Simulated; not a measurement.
In doubt: masses and optical values from hybrid runs of this build are listed as unsure, which bears on the screening that GW takes from such a start.

Rows from a G0W0 calculation on CrPbO4 (Crocoite) (G0W0 on HSE06, plane waves, PAW; 4×2×2 mesh, 1463 empty bands, screening to 150 eV, hard PAW files), in eV. Spin-orbit coupling is left out.

```
row      Σx     Σc     Vxc     Z
  A  -17.70  -5.05  -23.52  0.75
  B  -17.39  -5.01  -23.15  0.76
  C  -24.84   3.12  -21.72  0.76
  D  -17.66  -5.13  -23.57  0.75
  E  -23.47   2.19  -21.17  0.78
  F  -23.18   2.13  -20.90  0.78
```

Question: Which rows are filled states and which are empty ones, and how can one tell?

Filled: C, E and F. Empty: A, B and D. The sign of Σc tells: for a filled state bare exchange, which holds its interaction with itself, lies below Vxc (Σx − Vxc is -2.3 eV or lower here) and screening gives part back as a positive Σc. For an empty state Σx lies above Vxc (+5.8 eV or more) and the Coulomb hole leaves Σc negative.

Measured cost: 9.9 min on 1 × NVIDIA GB200 (shared by up to 2 runs) with 16 threads of Arm Neoverse V2, shared host (G0W0, HSE06, CrPbO4, 24 atoms, k-mesh 4×2×2, cutoff 930 eV, 1463 empty bands, screening cutoff 150 eV, contour deformation).

[Paths, hosts, dates, memory and timing lines, banners, echoed tables and standing remarks are left out of the program output.]

[Logs are printed without paths, hosts, clocks, repeated set-up lines and the standing remarks that a program may print on its own settings, such as how far it seeks lower states.]

[Runs of the session that timed out or met a known fault of the program may be left out.]

[Cells called generated may have been cut or substituted from an entry of the Crystallography Open Database or the Materials Project.]

[Hosts, paths, dates, database ids (printed as entryN), source tags and the programs' standing remarks are cut or masked in the printed files.]
